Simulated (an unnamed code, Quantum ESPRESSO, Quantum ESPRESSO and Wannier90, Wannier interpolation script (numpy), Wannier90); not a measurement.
## Spin Hall response of RuN

Aim: the intrinsic spin Hall conductivity of RuN and its change with filling.

Main program and level: Quantum ESPRESSO and Wannier90; PBE, plane waves, spinors with spin–orbit coupling; Wannier interpolation.

### Step 1. The starting structure

Symmetry: F-43m, No. 216, cubic system. Conventional cell: a = 4.564 Å, b = 4.564 Å, c = 4.564 Å, α = 90.00°, β = 90.00°, γ = 90.00°. Nearest to Ru lie 4 N at 1.98 Å. Nearest to N lie 4 Ru at 1.98 Å. Farther neighbours and most contacts between anions are not listed.

The cell is taken from the Materials Project. The cell comes from a database of computed structures and need not be a phase that has been made.

### Step 2. Self-consistent run

Without spin–orbit coupling the spin Hall conductivity of a non-magnetic crystal vanishes, so the run uses two-component states. It also sets the energy scale for the windows of the Wannier step.

Input file scf.in:

```
&control
  calculation = 'scf', prefix = 'w', outdir = './tmp', pseudo_dir = './pseudo'
/
&system
  ibrav = 0, nat = 2, ntyp = 2
  ecutwfc = 71
  occupations = 'smearing', smearing = 'fd', degauss = 0.003675
  nbnd = 31
  noncolin = .true., lspinorb = .true.
/
&electrons
  conv_thr = 1e-09, mixing_beta = 0.4, mixing_mode = 'plain', electron_maxstep = 100
/
CELL_PARAMETERS angstrom
 0.00000000 2.28213700 2.28213700
 2.28213700 0.00000000 2.28213700
 2.28213700 2.28213700 0.00000000
ATOMIC_SPECIES
 Ru 1.0 Ru.upf
 N 1.0 N.upf
ATOMIC_POSITIONS crystal
 Ru 0.00000000 0.00000000 0.00000000
 N 0.75000000 0.75000000 0.75000000
K_POINTS automatic
 8 8 8 0 0 0
```

The run is started by

```
$ OMP_NUM_THREADS=1 mpirun -n 2 pw.x -nk 2 -in scf.in > scf.out
```

Output:

```text
[excerpt: banner, timings and solver notes left out]
Program PWSCF v.7.5 starts
     bravais-lattice index     =            0
     lattice parameter (alat)  =       6.0990  a.u.
     unit-cell volume          =     160.4175 (a.u.)^3
     number of atoms/cell      =            2
     number of atomic types    =            2
     number of electrons       =        21.00
     number of Kohn-Sham states=           31
     kinetic-energy cutoff     =      71.0000  Ry
     charge density cutoff     =     284.0000  Ry
     scf convergence threshold =      1.0E-09
     mixing beta               =       0.4000
     number of iterations used =            8  plain     mixing
     Exchange-correlation= PBE
                           (   1   4   3   4   0   0   0)
     Non magnetic calculation with spin-orbit
     celldm(1)=   6.098957  celldm(2)=   0.000000  celldm(3)=   0.000000
     celldm(4)=   0.000000  celldm(5)=   0.000000  celldm(6)=   0.000000
     crystal axes: (cart. coord. in units of alat)
               a(1) = (   0.000000   0.707107   0.707107 )
               a(2) = (   0.707107   0.000000   0.707107 )
               a(3) = (   0.707107   0.707107   0.000000 )
     reciprocal axes: (cart. coord. in units 2 pi/alat)
               b(1) = ( -0.707107  0.707107  0.707107 )
               b(2) = (  0.707107 -0.707107  0.707107 )
               b(3) = (  0.707107  0.707107 -0.707107 )
     PseudoPot. # 1 for Ru read from file:
     ./pseudo/Ru.upf
     Pseudo is Norm-conserving + core correction, Zval = 16.0
     Generated using ONCVPSP code by D. R. Hamann
     PseudoPot. # 2 for N  read from file:
     ./pseudo/N.upf
     Pseudo is Norm-conserving + core correction, Zval =  5.0
     Generated using ONCVPSP code by D. R. Hamann
     atomic species   valence    mass     pseudopotential
     Ru               16.00     1.00000     Ru( 1.00)
     N                 5.00     1.00000     N ( 1.00)
     24 Sym. Ops. (no inversion) found
   Cartesian axes
     site n.     atom                  positions (alat units)
         1        Ru     tau(   1) = (   0.0000000   0.0000000   0.0000000  )
         2        N      tau(   2) = (   1.0606602   1.0606602   1.0606602  )
     number of k points=    29  Fermi-Dirac smearing, width (Ry)=  0.0037
                       cart. coord. in units 2pi/alat
        k(    1) = (   0.0000000   0.0000000   0.0000000), wk =   0.0019531
        k(    2) = (   0.0883883   0.0883883  -0.0883883), wk =   0.0156250
[... cut ...]
    13.7491  13.7934  15.2000  15.3313  16.3419  16.3897  17.5846  17.7053
    18.7680  18.9613  23.9522  24.0074  27.8082  27.8496  29.3603
          k =-0.0884-0.4419 0.6187 (  1621 PWs)   bands (ev):
   -56.8421 -56.8421 -29.2733 -29.2552 -25.9548 -25.9183 -25.8763 -25.8664
     0.7390   0.8175   9.3045   9.3427  10.7088  10.7426  11.4678  11.5198
    13.4732  13.5832  14.8199  15.0045  15.9135  16.0003  17.3927  17.5865
    18.5299  18.7526  25.5630  25.5969  27.0177  27.0940  28.8827
          k = 0.0000-0.3536 0.5303 (  1616 PWs)   bands (ev):
   -56.8429 -56.8429 -29.2701 -29.2514 -25.9516 -25.9108 -25.8739 -25.8603
     0.6989   0.7800   9.5568   9.6107  10.3354  10.3819  11.2348  11.3046
    13.6250  13.7760  14.6040  14.7608  16.3444  16.3956  17.3431  17.5442
    18.8531  19.0367  25.5297  25.5812  26.4216  26.4685  28.5323
          k =-0.7071 0.1768-0.0000 (  1628 PWs)   bands (ev):
   -56.8413 -56.8413 -29.2749 -29.2607 -25.9587 -25.9344 -25.8716 -25.8692
     0.7853   0.8473   8.9170   8.9388  11.3099  11.3361  11.5989  11.5991
    13.5675  13.6390  14.9279  15.1517  15.9757  16.0062  17.0554  17.1082
    18.0554  18.2857  25.5435  25.5684  27.7742  27.8272  29.2674
          k =-0.7071 0.3536 0.0000 (  1628 PWs)   bands (ev):
   -56.8413 -56.8413 -29.2777 -29.2576 -25.9555 -25.9097 -25.8928 -25.8778
     0.7732   0.8608   9.4219   9.4714  10.8006  10.8097  11.5622  11.5634
    13.5428  13.6468  14.4208  14.6489  15.9505  15.9795  17.1327  17.2157
    18.6175  18.8590  26.2555  26.2591  27.6607  27.7404  28.8229
     the Fermi energy is    16.2985 ev
!    total energy              =    -222.86138163 Ry
     estimated scf accuracy    <          6.4E-10 Ry
     smearing contrib. (-TS)   =      -0.00100493 Ry
     internal energy E=F+TS    =    -222.86037671 Ry
     The total energy is F=E-TS. E is the sum of the following terms:
     one-electron contribution =     -61.31799727 Ry
     hartree contribution      =      42.86274359 Ry
     xc contribution           =     -40.15949057 Ry
     ewald contribution        =    -164.24563246 Ry
     convergence has been achieved in   9 iterations
     XML data file, charge density, pseudopotentials, collected wavefunctions
     Called by init_run:
     Called by electrons:
     Called by c_bands:
     Called by *egterg:
     Called by h_psi:
                                        0.00s GPU  (     541 calls)
     General routines
     Parallel routines
=------------------------------------------------------------------------------=
   JOB DONE.
=------------------------------------------------------------------------------=
=------------------------------------------------------------------------------=
   JOB DONE.
=------------------------------------------------------------------------------=
```

The job ended after 23 s (2 MPI ranks of Arm Neoverse V2, shared host; 46 s of CPU time).

Numbers from this step:

* Fermi energy: 16.30 eV

The run, held to time reversal, converged; its Fermi energy lies at 16.30 eV on this program's zero.

### Step 3. States along a path

A path that lies mostly off the mesh serves as the test of the interpolation.

Input file bands.in:

```
&control
  calculation = 'bands', prefix = 'w', outdir = './tmp', pseudo_dir = './pseudo', verbosity = 'low'
/
&system
  ibrav = 0, nat = 2, ntyp = 2
  ecutwfc = 71
  occupations = 'smearing', smearing = 'fd', degauss = 0.003675
  nbnd = 31
  noncolin = .true., lspinorb = .true.
/
&electrons
  conv_thr = 1e-09, mixing_beta = 0.4, mixing_mode = 'plain', electron_maxstep = 100, diago_full_acc = .true.
/
CELL_PARAMETERS angstrom
 0.00000000 2.28213700 2.28213700
 2.28213700 0.00000000 2.28213700
 2.28213700 2.28213700 0.00000000
ATOMIC_SPECIES
 Ru 1.0 Ru.upf
 N 1.0 N.upf
ATOMIC_POSITIONS crystal
 Ru 0.00000000 0.00000000 0.00000000
 N 0.75000000 0.75000000 0.75000000
K_POINTS crystal_b
6
 0.00000000 0.00000000 0.00000000 10
 -0.50000000 -0.50000000 0.00000000 10
 -0.37500000 -0.37500000 0.25000000 10
 -0.37500000 0.00000000 0.37500000 10
 0.00000000 0.00000000 0.00000000 10
 0.00000000 0.00000000 0.50000000 10
```

The run is started by

```
$ OMP_NUM_THREADS=1 mpirun -n 2 pw.x -nk 2 -in bands.in > bands.out
```

Output:

```text
[excerpt: banner, timings and solver notes left out]
[banner, memory and clock lines left out]
     bravais-lattice index     =            0
     lattice parameter (alat)  =       6.0990  a.u.
     unit-cell volume          =     160.4175 (a.u.)^3
     number of atoms/cell      =            2
     number of atomic types    =            2
     number of electrons       =        21.00
     number of Kohn-Sham states=           31
     kinetic-energy cutoff     =      71.0000  Ry
     charge density cutoff     =     284.0000  Ry
     Exchange-correlation= PBE
[...]
15.0188  15.0188  15.1532  15.2087  15.7665  15.7665  18.9159  18.9723
    19.0213  19.0213  22.6909  22.6909  25.1608  25.1608  31.9784
          k = 0.3536 0.3536-0.3536 (  1622 PWs)   bands (ev):
   -56.8471 -56.8471 -29.2452 -29.2452 -25.9401 -25.9401 -25.8103 -25.8103
     0.5260   0.5260   9.9678   9.9678   9.9834   9.9834  10.0705  10.0705
    15.0565  15.0565  15.2411  15.2411  15.6204  15.6204  18.8511  18.8511
    18.9308  18.9308  22.7481  22.7481  25.2027  25.2027  31.9799
     XML data file, pseudopotentials, collected wavefunctions
                                        0.00s GPU  (    1243 calls)
                                        0.00s GPU  (    1243 calls)
```

It took 33 s on 2 MPI ranks.

### Step 4. States on the Wannier mesh

This interface needs every point of a uniform mesh, without symmetry, and many empty states for the outer window.

Input file nscf.in:

```
&control
  calculation = 'nscf', prefix = 'w', outdir = './tmp', pseudo_dir = './pseudo', verbosity = 'low'
/
&system
  ibrav = 0, nat = 2, ntyp = 2
  ecutwfc = 71
  occupations = 'smearing', smearing = 'fd', degauss = 0.003675
  nbnd = 40
  noncolin = .true., lspinorb = .true.
  nosym = .true., noinv = .true.
/
&electrons
  conv_thr = 1e-09, mixing_beta = 0.4, mixing_mode = 'plain', electron_maxstep = 100, diago_full_acc = .true.
/
CELL_PARAMETERS angstrom
 0.00000000 2.28213700 2.28213700
 2.28213700 0.00000000 2.28213700
 2.28213700 2.28213700 0.00000000
ATOMIC_SPECIES
 Ru 1.0 Ru.upf
 N 1.0 N.upf
ATOMIC_POSITIONS crystal
 Ru 0.00000000 0.00000000 0.00000000
 N 0.75000000 0.75000000 0.75000000
K_POINTS crystal
125
 0.0000000000 0.0000000000 0.0000000000 0.00800000
 0.0000000000 0.0000000000 0.2000000000 0.00800000
 0.0000000000 0.0000000000 0.4000000000 0.00800000
 ... (the rest of the uniform mesh)
```

The run is started by

```
$ OMP_NUM_THREADS=1 mpirun -n 2 pw.x -nk 2 -in nscf.in > nscf.out
```

Output:

```text
[excerpt: banner, timings and solver notes left out]
[banner, memory and clock lines left out]
     bravais-lattice index     =            0
     lattice parameter (alat)  =       6.0990  a.u.
     unit-cell volume          =     160.4175 (a.u.)^3
     number of atoms/cell      =            2
     number of atomic types    =            2
     number of electrons       =        21.00
     number of Kohn-Sham states=           40
     kinetic-energy cutoff     =      71.0000  Ry
     charge density cutoff     =     284.0000  Ry
[...]
Dense  grid:    12939 G-vectors     FFT dimensions: (  36,  36,  36)
     The potential is recalculated from file :
     ./tmp/w.save/charge-density
     Starting wfcs are   28 randomized atomic wfcs +   12 random wfcs
     Band Structure Calculation
     End of band structure calculation
     Number of k-points >= 100: set verbosity='high' to print the bands.
     the Fermi energy is    16.2723 ev
     (compare with:    16.2985 eV, computed in scf)
     XML data file, pseudopotentials, collected wavefunctions
                                        0.00s GPU  (    2168 calls)
                                        0.00s GPU  (    2168 calls)
```

Elapsed: 1.7 min, on 2 MPI ranks.

### Step 5. The interface to Wannier90

Overlaps between neighbouring points give spreads and the position operator; the spin matrices serve the spin current.

Input file pw2wan.in:

```
&inputpp
  outdir = './tmp', prefix = 'w', seedname = 'w'
  write_mmn = .true., write_amn = .true., write_spn = .true., spn_formatted = .true.
/
```

The run is started by

```
$ OMP_NUM_THREADS=1 mpirun -n 2 pw2wannier90.x -in pw2wan.in > pw2wannier90.out
```

Output:

```text
[excerpt: banner, timings and solver notes left out]
[banner, memory and clock lines left out]
     Reading nscf_save data
     ./tmp/w.save/
     IMPORTANT: XC functional enforced from input :
     Exchange-correlation= PBE
                           (   1   4   3   4   0   0   0)
     Any further DFT definition will be discarded
     Please, verify this is what you really want
     Reading collected, re-writing distributed wavefunctions
      Spin CASE ( non-collinear )
  Wannier mode is: standalone
  -----------------
  *** Reading nnkp
  -----------------
[...]
0.000000    0.000000    0.000000  2  1  1    1.000000
[... cut ...]
  *** Compute  A projections
  Number of local k points =      125
  AMN calculated
  ---------------
  *** Compute  M
  ---------------
  Number of local k points =      125
  MMN calculated
  ------------------
  *** Compute  Spin
  ------------------
  Number of local k points =      125
  SPIN calculated
  *** Orbital terms are not computed
  *** SHC terms are not computed
  ----------------
  *** Write bands
  ----------------
  *** Plot info is not printed
  *** Parity info is not printed
  ------------
  *** Stop pp
  ------------
     Internal routines:
     Internal routines:
```

The job ended after 29 s (2 MPI ranks; 57 s of CPU time).

### Step 6. Subspace and localisation

Wannier90 first disentangles the subspace, then fixes the gauge.

Input file w.win:

```
num_wann = 20
num_bands = 32
exclude_bands = 1-8
dis_win_max = 36.89
dis_froz_max = 19.3
dis_num_iter = 200
dis_conv_tol = 1e-7
dis_mix_ratio = 0.8
num_iter = 200
conv_tol = 1e-6
conv_window = 4
num_print_cycles = 50
guiding_centres = true
spinors = true
spn_formatted = true
write_u_matrices = true
begin projections
f=0.000000,0.000000,0.000000:s;d
f=0.750000,0.750000,0.750000:s;p
end projections
begin unit_cell_cart
ang
 0.00000000 2.28213700 2.28213700
 2.28213700 0.00000000 2.28213700
 2.28213700 2.28213700 0.00000000
end unit_cell_cart
begin atoms_frac
Ru 0.00000000 0.00000000 0.00000000
N 0.75000000 0.75000000 0.75000000
end atoms_frac
mp_grid = 5 5 5
begin kpoints
 0.0000000000 0.0000000000 0.0000000000
 0.0000000000 0.0000000000 0.2000000000
 0.0000000000 0.0000000000 0.4000000000
 ... (the rest of the uniform mesh)
end kpoints
```

The run is started by

```
$ OMP_NUM_THREADS=1 mpirun -n 2 wannier90.x w > wannier90.out
```

Output:

```text
[excerpt: banners, tables of k-points and intermediate centres left out]
                                    SYSTEM
                                    ------
                              Lattice Vectors (Ang)
                    a_1     0.000000   2.282137   2.282137
                    a_2     2.282137   0.000000   2.282137
                    a_3     2.282137   2.282137   0.000000
                   Unit Cell Volume:      23.77142  (Ang^3)
                        Reciprocal-Space Vectors (Ang^-1)
                    b_1    -1.376601   1.376601   1.376601
                    b_2     1.376601  -1.376601   1.376601
                    b_3     1.376601   1.376601  -1.376601
 *----------------------------------------------------------------------------*
 |   Site       Fractional Coordinate          Cartesian Coordinate (Ang)     |
 +----------------------------------------------------------------------------+
 | ru   1   0.00000   0.00000   0.00000   |    0.00000   0.00000   0.00000    |
 | n    1   0.75000   0.75000   0.75000   |    3.42321   3.42321   3.42321    |
 *----------------------------------------------------------------------------*
                                ------------
                                K-POINT GRID
                                ------------
             Grid size =  5 x  5 x  5      Total points =  125
 *---------------------------------- MAIN ------------------------------------*
 |  Number of Wannier Functions               :                20             |
 |  Number of Objective Wannier Functions     :                20             |
 |  Number of input Bloch states              :                32             |
[... cut ...]
             <<< Disentanglement convergence criteria satisfied >>>
        Final Omega_I    16.58407305 (Ang^2)
 +----------------------------------------------------------------------------+
 Writing checkpoint file w.chk... done
 *------------------------------- WANNIERISE ---------------------------------*
[... further iterations ...]
 +--------------------------------------------------------------------+<-- CONV
 Initial State
      0     0.214E+02     0.0000000000       21.3530892667       0.92  <-- CONV
      1    -0.606E+00     0.3626166800       20.7472843568       0.96  <-- CONV
             <<<     Delta < 1.000E-06  over  4 iterations     >>>
             <<< Wannierisation convergence criteria satisfied >>>
 Final State
  WF centre and spread    1  (  0.000000, -0.000000,  0.000000 )     2.29942583
  WF centre and spread    2  (  0.000000, -0.000000,  0.000000 )     2.29942583
  WF centre and spread    3  (  0.000000, -0.000000,  0.000000 )     0.88580640
  WF centre and spread    4  (  0.000000, -0.000000,  0.000000 )     0.88580640
  WF centre and spread    5  (  0.000000,  0.000000,  0.000000 )     0.95562132
  WF centre and spread    6  (  0.000000,  0.000000,  0.000000 )     0.95562132
  WF centre and spread    7  ( -0.000000, -0.000000,  0.000000 )     0.95562132
  WF centre and spread    8  ( -0.000000, -0.000000,  0.000000 )     0.95562132
  WF centre and spread    9  ( -0.000000,  0.000000, -0.000000 )     0.88580470
  WF centre and spread   10  ( -0.000000, -0.000000,  0.000000 )     0.88580470
  WF centre and spread   11  (  0.000000, -0.000000, -0.000000 )     0.95561641
  WF centre and spread   12  (  0.000000, -0.000000, -0.000000 )     0.95561641
  WF centre and spread   13  (  3.423206,  3.423205,  3.423206 )     0.66206468
  WF centre and spread   14  (  3.423206,  3.423205,  3.423206 )     0.66206468
  WF centre and spread   15  (  3.423206,  3.423205,  3.423205 )     0.87866924
  WF centre and spread   16  (  3.423206,  3.423205,  3.423205 )     0.87866924
  WF centre and spread   17  (  3.423205,  3.423205,  3.423206 )     0.87867044
  WF centre and spread   18  (  3.423205,  3.423205,  3.423206 )     0.87867044
  WF centre and spread   19  (  3.423206,  3.423206,  3.423206 )     0.87867044
  WF centre and spread   20  (  3.423206,  3.423206,  3.423206 )     0.87867044
  Sum of centres and spreads ( 27.385644, 27.385644, 27.385644 )    20.47194155
         Spreads (Ang^2)       Omega I      =    16.584073051
        ================       Omega D      =     0.044686197
                               Omega OD     =     3.843182306
    Final Spread (Ang^2)       Omega Total  =    20.471941554
 Writing checkpoint file w.chk... done
 *---------------------------------------------------------------------------*
 |                               PLOTTING                                    |
 *---------------------------------------------------------------------------*
 *===========================================================================*
 *===========================================================================*
 All done: wannier90 exiting
```

Read from the output:

| Quantity | Value |
| --- | --- |
| gauge-invariant spread | 16.58 Å² |
| diagonal spread | 0.04469 Å² |
| off-diagonal spread | 3.843 Å² |
| total spread | 20.47 Å² |

(Part 1 of 3 ends here.)

[Logs and program files are shortened in this print: banners, set-up blocks, solver, clock and traceback lines can be left out without a mark of their own.]

[Logs are printed without paths, hosts, clocks, repeated set-up lines and the standing remarks that a program may print on its own settings, such as how far it seeks lower states.]

[Hosts, paths, dates, database ids (printed as entryN), source tags and the programs' standing remarks are cut or masked in the printed files.]

[Where a cell is said to come from a database of computed structures, the database is the Materials Project.]

[Lattice constants of own cells that a recipe calls measured were typed without a cited source.]
